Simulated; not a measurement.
System: RbGdS2, space group R-3m.

Symmetry: R-3m, No. 166, trigonal system. Conventional cell: a = 4.110 Å, b = 4.110 Å, c = 22.900 Å, α = 90.00°, β = 90.00°, γ = 120.00°. Nearest to Rb lie 6 S at 3.32 Å. Nearest to Gd lie 6 S at 2.81 Å. Nearest to S lie 3 Gd at 2.81 Å and 3 Rb at 3.32 Å. Farther neighbours and most contacts between anions are not listed.

```xyz
4
Lattice="2.0550 1.1865 7.6333 -2.0550 1.1865 7.6333 0.0000 -2.3729 7.6333" Properties=species:S:1:pos:R:3 pbc="T T T"
Rb    0.0000    0.0000    0.0000
Gd    0.0000    0.0000   11.4500
S     0.0000    0.0000    5.3128
S     0.0000    0.0000   17.5872
```

Method: LDA with U = 6 eV on Gd f; plane-wave spin-polarised DFT, collinear, default PAW files, self-consistent single point. Settings: cutoff 420 eV, 10×10×10 k-mesh, Fermi-Dirac occupations, smearing width 0.02 eV, search for lower states off, initial order ferro +, supercell matrix ([1, 0, 0], [0, 1, 0], [0, 0, 1]), start orbitals atoms, starting moments 0 7 0 0 μB. The run is spin-polarised. Functional: LDA with U = 6 eV on Gd f. The cell is a database entry; whether it is the phase that this substance takes at low temperature was not checked, so the results belong to this structure alone. The program's own search for lower states was off in the run that this rests on. The 4f shell is half filled, so it carries no orbital moment to first order.

Predict the site moment.

By Hund's rule a half-filled 4f shell holds seven parallel spins, so Gd carries about 7 μB. The site moments add up to 6.91 μB, near the cell's 7.00 μB; the rest lies between the atoms. Symmetry leaves 3 kinds of site among the 4 atoms, and equivalent atoms carry values of equal size. Of the site moment by atom, the largest in size is 6.98 μB, on Gd2.

Site moment by atom:

| atom | site moment (μB) |
| --- | --- |
| Rb1 | 0.00 |
| Gd2 | 6.98 |
| S3 | -0.04 |
| S4 | -0.04 |

Run time: 40 s on 2 threads of Arm Neoverse V1, shared host (SCF, LDA+U, spin-polarised, RbGdS2, 4 atoms, k-mesh 10×10×10, cutoff 420 eV).

[Logs and program files are shortened in this print: banners, set-up blocks, solver, clock and traceback lines can be left out without a mark of their own.]

[Logs are printed without paths, hosts, clocks, repeated set-up lines and the standing remarks that a program may print on its own settings, such as how far it seeks lower states.]

[Hosts, paths, dates, database ids (printed as entryN), source tags and the programs' standing remarks are cut or masked in the printed files.]

[Where a cell is said to come from a database of computed structures, the database is the Materials Project.]
